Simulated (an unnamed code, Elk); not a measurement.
# Polarisability and absorbance of two-dimensional SnSe (model structure)

A sheet has no bulk dielectric constant, so the results for SnSe (model structure) are given per area. The cell was made here by substitution or stacking, whether or not such a phase is known. The cell is first relaxed with the unnamed code.

Program: Elk 11.2.3 (patched build). Level of theory: DFT, PBE, all-electron APW+lo, Dirac cores, scalar-relativistic bands, independent-particle optical response without local fields. Results are calculated unless marked as measured.

Report form: the programs' logs are mostly left out.

## 1. Starting point

The cell holds 4 atoms: 2 Sn and 2 Se. Its edges and angles: a = 4.692 Å, b = 4.092 Å, c = 29.764 Å, α = 90.0°, β = 90.0°, γ = 90.0°. All Ge replaced by Sn in a single layer of GeSe. Vacuum lies along c. The height across the vacuum is the one that the program set for its solve, not the one typed.

## 2. Relaxation

Spectra hang on bond lengths, so the cell is first brought to its minimum.

This step: DFT, PBE, plane-wave PAW, default files, scalar-relativistic, relaxation (unnamed code).

File input.yaml:

```yaml
crystal:
  lattice:
    - [4.692075, 0.0, 0.0]
    - [0.0, 4.092175, 0.0]
    - [0.0, 0.0, 18.78382]
  atoms:
    - { symbol: Sn, position: [0.891, 0.0, 0.57938127] }
    - { symbol: Sn, position: [0.391, 0.5, 0.42061873] }
    - { symbol: Se, position: [0.0, 0.0, 0.43723341] }
    - { symbol: Se, position: [0.5, 0.5, 0.56276659] }
  periodic: [true, true, false]
kpoints:
  mp_grid: { grid: [5, 6, 1] }
scf:
  occupations: { method: fermi_dirac, width: 0.05 }
hamiltonian:
  xc: pbe
output:
  forces: true
  stress: true
relax:
  f_tol: 0.02
  max_steps: 50
  cell: {}
```

Launch:

```sh
$ dft run input.yaml --threads 2 --pin off --max-ram 5120MiB --backend cpu --events-out ev --progress --plain --runs-dir out
```

Run time: 44 s. Hardware: 2 threads of Intel Xeon 6975P-C (Granite Rapids), shared host; peak memory 0.81 GiB.

With the open boundary the program solves in a cell lengthened to 29.8 Å along the normal; volumes below are of that cell.

The steps of the relaxation:

| step | energy less that of the first step (eV) | largest force component (eV/Å) | volume (Å³) |
| --- | --- | --- | --- |
| 1 | 0.0000 | 0.2218 | 571.50 |
| 2 | -0.0290 | 0.1982 | 578.11 |
| 3 | -0.0016 | 0.2064 | 582.04 |
| 4 | -0.0441 | 0.0317 | 578.17 |
| 5 | -0.0581 | 0.0420 | 571.18 |
| 6 | -0.0646 | 0.0429 | 560.09 |
| 7 | -0.0661 | 0.0080 | 564.17 |
| 8 | -0.0663 | 0.0020 | 563.58 |
| 9* | -0.0662 | 0.0020 | 563.58 |

Relaxation steps marked * repeat the geometry before them on a plane-wave basis chosen anew for their cell, so energy and pressure can jump there. Relaxation step 3 was tried and not accepted.

Forces are held to the 4 operations that the run works with; a distortion that breaks them can't arise in this run.

| cell as run | before | after | change |
| --- | --- | --- | --- |
| a (Å) | 4.692 | 4.415 | -5.9 % |
| b (Å) | 4.092 | 4.289 | +4.8 % |

The atoms that moved most (Å, along periodic axes as changes of fractional coordinates times the final cell, across vacuum about the mean position):

| atom | dx | dy | dz | length |
| --- | --- | --- | --- | --- |
| Se3 | -0.113 | 0.000 | -0.159 | 0.195 |
| Se4 | -0.113 | 0.000 | 0.159 | 0.195 |
| Sn2 | 0.113 | 0.000 | 0.113 | 0.160 |
| Sn1 | 0.113 | 0.000 | -0.113 | 0.160 |

The relaxed structure:

```xyz
4
Lattice="4.4146 0.0000 0.0000 0.0000 4.2891 0.0000 0.0000 0.0000 29.7643" Properties=species:S:1:pos:R:3
Sn    4.0466    0.0000   10.7697
Sn    1.8393    2.1446    8.0141
Se   -0.1132    0.0000    8.0544
Se    2.0941    2.1446   10.7294
```

The relaxation ends with a largest force component of 0.0020 eV/Å.

## 3. Ground state

First the ground state: is it a metal or has it a gap?

This step: DFT, PBE, all-electron APW+lo, Dirac cores, scalar-relativistic bands, ground state (Elk 11.2.3 (patched build)).

The cell differs from the one that the last finished run ended in (c 29.764 → 18.784 Å).

File elk.in:

```
tasks
  0
  120

xctype
  20

nempty
  12

lorbcnd
  .true.

rgkmax
  7.0

swidth
  0.0018375

maxscl
  100

epsengy
  1e-05

sppath
  './'

avec
  8.342425994435 0.000000000000 0.000000000000
  0.000000000000 8.105286446635 0.000000000000
  0.000000000000 0.000000000000 35.496275374268

atoms
  2
  'Sn.in'
  2
  0.916633929700 0.000000000000 0.573350775700   0.000 0.000 0.000
  0.416633929700 0.500000000000 0.426649224300   0.000 0.000 0.000
  'Se.in'
  2
  0.974366070300 1.000000000000 0.428793361400   0.000 0.000 0.000
  0.474366070300 0.500000000000 0.571206638600   0.000 0.000 0.000

ngridk
  7 8 1

vkloff
  0.5000 0.5000 0.0000
```

Launch:

```sh
$ OMP_NUM_THREADS=2 elk
```

Numbers from this step:

* total energy: -17219 Ha
* Fermi energy: -1.040 eV
* DOS at the Fermi level: 3.85e-6 states/eV/cell
* gap on the k-mesh: 1.471 eV
* direct gap on the mesh: 1.526 eV

There is a gap, 1.47 eV on this mesh (points off the mesh can give less), so no carriers' term is needed.

## 4. Independent particles

With the density converged, the vertical transitions are summed over the zone.

This step: DFT, PBE, all-electron APW+lo, Dirac cores, scalar-relativistic bands, independent-particle optical response without local fields (Elk 11.2.3 (patched build)).

elk.in, as its differences from that of step 3:

```diff
@@ -1,4 +1,7 @@
 tasks
-  0
-  120
+  121
+
+optcomp
+  1 1
+  3 3
 
@@ -17,9 +20,7 @@
 swidth
-  0.0018375
+  0.0036749
 
-maxscl
-  100
-
-epsengy
-  1e-05
+wplot
+  400 100 0
+  0.0 0.91873
```

Launch:

```sh
$ OMP_NUM_THREADS=2 elk
```

This step gave:

| Property | Result |
| --- | --- |
| static polarisability along x | 10.44 Å |

The absorbance of the free sheet, E ∥ x has structure finer than the step of the table below, so its rows give means over 0.5 eV, whole bins alone (the curve runs from 0 to 15.4 eV). Peaks (eV: height): 1.56: 14.8, 2.00: 29.5, 3.19: 21.6, 4.19: 11.6, 6.50: 10.4, 7.69: 10.1.

Sum at mesh points, not converged in k; values under the direct gap are tails of Lorentzian lines. Table of absorbance of the free sheet, E ∥ x by photon energy; means over each step:

| photon energy (eV) | absorbance of the free sheet, E ∥ x (%) |
| --- | --- |
| 0.5 | 0.100 |
| 1.0 | 0.777 |
| 1.5 | 9.09 |
| 2.0 | 18.8 |
| 2.5 | 13.1 |
| 3.0 | 18.7 |
| 3.5 | 11.9 |
| 4.0 | 9.23 |
| 4.5 | 6.66 |
| 5.0 | 6.33 |
| 5.5 | 5.98 |
| 6.0 | 5.08 |
| 6.5 | 8.02 |
| 7.0 | 5.73 |
| 7.5 | 8.66 |
| 8.0 | 8.59 |
| 8.5 | 7.19 |
| 9.0 | 6.22 |
| 9.5 | 4.74 |
| 10.0 | 4.44 |
| 10.5 | 4.02 |
| 11.0 | 3.97 |
| 11.5 | 3.38 |
| 12.0 | 2.87 |
| 12.5 | 2.44 |
| 13.0 | 2.27 |
| 13.5 | 2.18 |
| 14.0 | 2.06 |
| 14.5 | 1.85 |
| 15.0 | 2.00 |

The Im polarisability per area, E ∥ x has structure finer than the step of the table below, so its rows give means over 0.5 eV, whole bins alone (the curve runs from 0 to 15.4 eV). Peaks (eV: height): 1.56: 17.6, 2.00: 34.5, 3.19: 13.8.

Sum at mesh points, not converged in k; values under the direct gap are tails of Lorentzian lines. Im polarisability per area, E ∥ x against photon energy; means over each step:

| photon energy (eV) | Im polarisability per area, E ∥ x (Å) |
| --- | --- |
| 0.5 | 0.283 |
| 1.0 | 1.16 |
| 1.5 | 10.5 |
| 2.0 | 19.6 |
| 2.5 | 9.56 |
| 3.0 | 12.2 |
| 3.5 | 6.43 |
| 4.0 | 4.00 |
| 4.5 | 2.55 |
| 5.0 | 2.13 |
| 5.5 | 1.83 |
| 6.0 | 1.40 |
| 6.5 | 2.12 |
| 7.0 | 1.36 |
| 7.5 | 1.99 |
| 8.0 | 1.86 |
| 8.5 | 1.44 |
| 9.0 | 1.17 |
| 9.5 | 0.825 |
| 10.0 | 0.731 |
| 10.5 | 0.627 |
| 11.0 | 0.593 |
| 11.5 | 0.479 |
| 12.0 | 0.388 |
| 12.5 | 0.315 |
| 13.0 | 0.281 |
| 13.5 | 0.260 |
| 14.0 | 0.236 |
| 14.5 | 0.205 |
| 15.0 | 0.214 |

## 5. Summary of results

| Item | Value |
| --- | --- |
| static polarisability along x | 10.4 Å |

At this level (PBE, independent particles) the SnSe sheet has a static in-plane polarisability of 10.44 Å and absorbs 9.9 % of green light at normal incidence. On the mesh the gap is 1.47 eV and the least direct gap 1.53 eV, so on this mesh the band edges lie at different points. Excitons and phonon-assisted transitions are missing, and so are local fields; PBE gaps are as a rule too small, which pulls the onset down and the polarisability up. Spin-orbit coupling is left out although heavy atoms are present. The curves end at 15 eV, about where the summed bands run out. In the base run the cell is 18.8 Å high, and the in-plane polarisability is (ε − 1) times that height over 4π; a run in another cell uses its own height. The sum runs over mesh points 0.20 Å⁻¹ apart with no interpolation, so peaks are partly noise of the mesh and static values carry its error. The mesh is shifted off Γ, so gaps read from it can miss the band edges. Besides steps told in other documents, this task had 4 steps that ran out of time; those not told in a step above aren't shown.

[Machine, clock and banner lines and Python warnings are left out of the logs.]

[Logs are printed without paths, hosts, clocks, repeated set-up lines and the standing remarks that a program may print on its own settings, such as how far it seeks lower states.]

[Hosts, paths, dates, database ids (printed as entryN), source tags and the programs' standing remarks are cut or masked in the printed files.]
